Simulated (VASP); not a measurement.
# Free energy of bcc molybdenum against Fermi-Dirac smearing: zero-width energy, density of states and an extrapolation to 0.5 eV

Calculations on metals smear the occupation of levels near the Fermi energy so that sums over a finite k mesh converge. The smearing changes the energy, and whoever compares phases or defects of molybdenum must know how to take that change out again. With Fermi-Dirac occupations the same change is also the electronic part of the free energy of the hot metal.

Here the free energy of body-centred cubic Mo is known at four widths. What are the energy at zero width and the density of states at the Fermi level, and what free energy follows for a fifth width, 0.5 eV, kept out of the fit? The first attempt at the last question contains an error, which is found and corrected further on.

## From the entropy to a straight line

Fermi-Dirac smearing of width $\sigma$ is an electronic temperature, $k_BT=\sigma$. The calculation minimises $F=E-TS$, where

$$S=-k_B\int g(\varepsilon)\,[f\ln f+(1-f)\ln(1-f)]\,d\varepsilon,\qquad f=\frac{1}{e^x+1},\quad x=\frac{\varepsilon-\mu}{\sigma},$$

and $g$ counts the states of both spins. The one approximation is to hold $g$ constant over the few $\sigma$ around the Fermi level where the bracket differs from zero. The chemical potential $\mu$ then stays in place, and

$$S=k_B\,g\,\sigma\int_{-\infty}^{\infty}s(x)\,dx,\qquad s=-f\ln f-(1-f)\ln(1-f).$$

Since $\ln[f/(1-f)]=-x$, the derivative is $s'=x f'$. Integrating by parts twice, and using the evenness of $f'$, gives

$$\int_{-\infty}^{\infty}s\,dx=\int_{-\infty}^{\infty}x^2(-f')\,dx=4\int_0^\infty\frac{x\,dx}{e^x+1}.$$

Expanding the last integrand in powers of $e^{-x}$ gives

$$4\sum_{n=1}^{\infty}\frac{(-1)^{n+1}}{n^2}=4\cdot\frac{\pi^2}{12}=\frac{\pi^2}{3},\qquad\text{so}\qquad S=\frac{\pi^2}{3}\,g\,k_B\,\sigma .$$

Because $F$ is a minimum with respect to orbitals and occupations, their first-order changes drop out and $dF/dT=-S$ at fixed volume. With $dT=d\sigma/k_B$,

$$F=E_0-\int_0^\sigma\frac{\pi^2}{3}\,g\,\sigma'\,d\sigma'=E_0-\frac{\pi^2}{6}\,g\,\sigma^2,\qquad E=F+TS=E_0+\frac{\pi^2}{6}\,g\,\sigma^2 .$$

The mean $(E+F)/2$ is free of the $\sigma^2$ term. With $X=100\sigma^2$ ($\sigma$ in eV), $F$ is a straight line of intercept $E_0$ and slope $b=-(\pi^2/6)\,g/100$.

## The four widths

| quantity | symbol | value | unit | origin |
| --- | --- | --- | --- | --- |
| withheld smearing width | $\sigma^*$ | 0.5 | eV | setting of the series |
| reference taken off all free energies | $F_{\rm ref}$ | −12.2 | eV an atom | chosen round value |
| pressure of the cell, which is held fixed in all rows (context) | $P$ | −9.0 | GPa | computed [1] |
| functional for which the PAW data sets were made (context) | $\text{PAW}$ | PBE | – | setting of the runs |

[1] Computed: VASP 6.6.1, plane waves and PAW, Kohn-Sham DFT, LDA.

Constants: $N_A$ = 6.0221×10²³ 1/mol; $k_B$ = 1.3806×10⁻²³ J/K; $k_B$ = 8.6173×10⁻⁵ eV/K.

The k mesh, cutoff and cell are the same in all runs; it is the cell that is held fixed, while the pressure changes somewhat with the width. The number of k points isn't listed here, and the series holds no run on a denser mesh. Starting structures of one or more of the runs came from the Crystallography Open Database. From here on, $F$ and $E_0$ are energies an atom counted from $F_{\rm ref}$.

Free energy an atom less the reference; u = X less its mean, w = F less its mean; the sums of the last two columns are S_xx and S_xy (computed: VASP 6.6.1, plane waves and PAW, Kohn-Sham DFT, LDA):

| σ (eV) | X | F (meV) | u | w | u² | u·w |
| --- | --- | --- | --- | --- | --- | --- |
| 0.01 | 0.01 | 4.84 | −1.305 | 13.098 | 1.703 | −17.093 |
| 0.05 | 0.25 | 1.79 | −1.065 | 10.048 | 1.134 | −10.701 |
| 0.1 | 1.00 | −5.33 | −0.315 | 2.928 | 0.099 | −0.922 |
| 0.2 | 4.00 | −34.33 | 2.685 | −26.072 | 7.209 | −70.003 |
| sum | 5.26 | −33.03 |  |  | 10.145 | −98.719 |
| mean | 1.315 | −8.258 |  |  |  |  |

Least squares gives the slope and the intercept:

$$b=\frac{S_{xy}}{S_{xx}}=\frac{-98.719}{10.145}=-9.731\ \text{meV},$$

$$E_0=\bar F-b\bar X=-8.258+9.731\times1.315=4.538\ \text{meV}.$$

Residuals of the line, F less (intercept + slope × X) (arithmetic):

| X | F | line | residual |
| --- | --- | --- | --- |
| 0.01 | 4.84 | 4.441 | 0.399 |
| 0.25 | 1.79 | 2.105 | −0.315 |
| 1.00 | −5.33 | −5.193 | −0.137 |
| 4.00 | −34.33 | −34.386 | 0.056 |

The scatter $s$ is the root of the sum of squared residuals divided by $n-2=2$, which gives 0.37 meV.

## Density of states

The slope is turned from meV into eV, and the factor 100 in $X$ is undone:

$$g=-\frac{6}{\pi^2}\times(-9.731)\times10^{-3}\times100=0.592\ \text{states/eV an atom}.$$

The entropy term of each run gives a second reading, row by row, through $g=3TS/(\pi^2\sigma^2)$.

Density of states read row by row from the entropy term, g = 3TS/(π²σ²) with TS = 2[(E + F)/2 − F] (computed: VASP 6.6.1, plane waves and PAW, Kohn-Sham DFT, LDA):

| σ (eV) | TS (meV an atom) | g (states/eV) |
| --- | --- | --- |
| 0.01 | 0.41 | 1.23 |
| 0.05 | 5.21 | 0.63 |
| 0.1 | 18.59 | 0.56 |
| 0.2 | 81.43 | 0.62 |

The three wider rows agree with the slope to within several per cent. The narrowest doesn't: at 0.01 eV the mesh resolves single levels, and the row samples a discrete spectrum. It does little harm to the slope, which is governed by the widest row.

The bare Sommerfeld coefficient of the heat capacity follows, with one $k_B$ in eV/K and the other in J/K:

$$\gamma=\frac{\pi^2}{3}\,g\,k_B^2N_A=1.948\times(8.6173\times10^{-5})\times(1.3806\times10^{-23})\times(6.0221\times10^{23})\times10^3=1.40\ \text{mJ/(mol K}^2).$$

Both $g$ and $\gamma$ belong to the cell as set, which is under tension and not at its equilibrium volume. The PAW data sets were made for PBE while the runs use LDA, which shifts the levels a little against a consistent LDA calculation.

## The withheld width, first attempt

The width of 0.5 eV corresponds to

$$T^*=\frac{0.5}{8.6173\times10^{-5}}=5800\ \text{K}.$$

The widest fitted row has $\sigma=0.2$ eV and $X=4$. The withheld width is larger in the ratio $0.5/0.2$, and the thermal term is carried up in that ratio:

$$F^*=4.538+(-9.731)\times4\times\frac{0.5}{0.2}=-92.772\ \text{meV}.$$

## A check on the fitted rows

The same scaling should hold between 0.1 and 0.2 eV, where the answer is known. Measured from the intercept, $F$ has fallen by $4.538+5.33\approx9.9$ meV at 0.1 eV and by $4.538+34.33\approx39$ meV at 0.2 eV. Doubling the width makes the fall about four times as large, not twice.

The fault lies in the ratio $0.5/0.2$. The entropy is linear in $\sigma$, but the free energy is its integral and goes as $\sigma^2$. The abscissa must therefore be computed afresh:

$$X^*=100\times0.5^2=25.00,$$

$$F^*=4.538+(-9.731)\times25.00=-238.74\ \text{meV}.$$

The standard error of a prediction so far outside the fitted range is

$$\sigma_{\rm pred}=s\sqrt{1+\frac1n+\frac{(X^*-\bar X)^2}{S_{xx}}}=0.37\sqrt{1+\frac14+55.30}=2.8\ \text{meV}.$$

The runs are deterministic, so this is a yardstick for misfit and numerical noise, not a probability.

| step | symbol | value | unit |
| --- | --- | --- | --- |
| slope in X | $b$ | −9.731 | meV |
| energy at zero width, less the reference | $E_0$ | 4.538 | meV |
| scatter about the line | $s$ | 0.37 | meV |
| density of states at the Fermi level, an atom | $g$ | 0.592 | states/eV |
| bare Sommerfeld coefficient | $\gamma$ | 1.40 | mJ/(mol K²) |
| electronic temperature of the withheld width | $T^*$ | 5800 | K |
| X at the withheld width | $X^*$ | 25.00 | – |
| predicted free energy, less the reference | $F^*$ | −238.74 | meV |
| standard error of a prediction at the withheld row | $\sigma_{\rm pred}$ | 2.8 | meV |

| quantity | estimate | reference | unit | estimate less reference |
| --- | --- | --- | --- | --- |
| free energy at σ = 0.5 eV, less the reference | −238.74 | −300.48 (a) | meV | +61.7 |
| energy at zero width, against (E + F)/2 of the withheld run | 4.538 | 57.69 (a) | meV | −53.2 |

(a) Full calculation of the withheld width, by VASP 6.6.1, plane waves and PAW, Kohn-Sham DFT, LDA.

## Why the line fails at 0.5 eV

The reference for $F^*$ is a full calculation at the withheld width, with the same functional and settings. It lies 61.7 meV below the prediction, some twenty times the standard error. The straight line has failed, and the entropy shows where. Half of $TS$ is $(E+F)/2-F$, which is $57.69+300.48\approx360$ meV in the full calculation, against $4.538+238.74=243.28$ meV in the law. The hot electrons have about one and a half times the expected entropy, so the density of states averaged over the thermal window is larger than $g$ by about that factor. This fits the known band structure of bcc molybdenum, whose Fermi level lies in a valley between bonding and antibonding d states. A window reaching more than 1 eV to either side takes in the slopes of the valley.

The second comparison supports this. Let $F$ contain a further term $-c\sigma^4$. Then $TS=-\sigma\,dF/d\sigma$ gains $4c\sigma^4$, and $(E+F)/2=F+TS/2$ gains $+c\sigma^4$. The two quantities should depart from the law by equal amounts in opposite directions; they depart by −61.7 and +53.2 meV, in opposite directions but not equally. To remove the difference of 61.7 − 53.2 = 8.5 meV, the slope would have to be steeper by 8.5 / 25.00 = 0.34 meV. A quartic term, however, has already made the fitted slope too steep, and taking its share out roughly doubles the difference. Apart from accidents of the mesh in the slope, whose size these data don't give, a quartic term alone is therefore not enough, and terms of higher order must enter at 0.5 eV.

A quartic term as large as these departures at 0.5 eV shrinks to one or two meV at 0.2 eV, most of which the slope absorbs. The residuals gave no warning of it: their end rows lie above the line, whereas a term $-c\sigma^4$ would put them below. Their pattern is more likely the mark of the coarse mesh at narrow widths.

## What can be trusted

The value 57.69 meV is a poor reference for the zero-width energy, since it carries the quartic term and whatever lies beyond it. The narrowest run gives a better one. On a given mesh $F$ can only fall with width and $E$ can't lie below its zero-width value, so $E_0$ lies between 4.84 and $4.84+0.41\approx5.3$ meV. The fitted intercept is within 1 meV of that range.

The zero-width energy thus lies about 5 meV an atom above the reference of −12.2 eV, and the density of states is about 0.6 states/eV. Both hold for this cell and this one mesh; without a denser mesh in the series, neither is shown to be converged in the k points. The predicted free energy at 0.5 eV fails even on the same mesh. The law serves for the fitted widths, up to 0.2 eV, while at 0.5 eV the shape of the d band has to enter. Where between these two widths the law gives out, the series doesn't show. For Gaussian or Methfessel-Paxton smearing the width is no temperature, and this coefficient of $\sigma^2$ doesn't apply.

## A neighbouring quantity

The same law gives the electronic thermal pressure, which is minus the volume derivative of the thermal part of $F$. In the law it grows as the square of the width, with a coefficient set by how fast the density of states changes with volume. In the full calculations the pressure does rise with the width, but it follows the square only loosely. Repeating the series at a second volume would supply that coefficient. On the same mesh, a comparison with the change of the computed pressure would test only consistency, because both come from the same free energy. To tell the real response of the d band to stretching from the accidents of one mesh, the series has to be repeated on a denser mesh.

Measured cost of this study's runs, whether or not they are used above (VASP, SCF, LDA, Mo, 1 atom, k-mesh 9×9×9, cutoff 400 eV): 5 runs, 2.4 to 2.6 s each, on 2 MPI ranks of Intel Xeon Platinum 8259CL at 2.50GHz (Skylake/Cascade Lake), shared host.
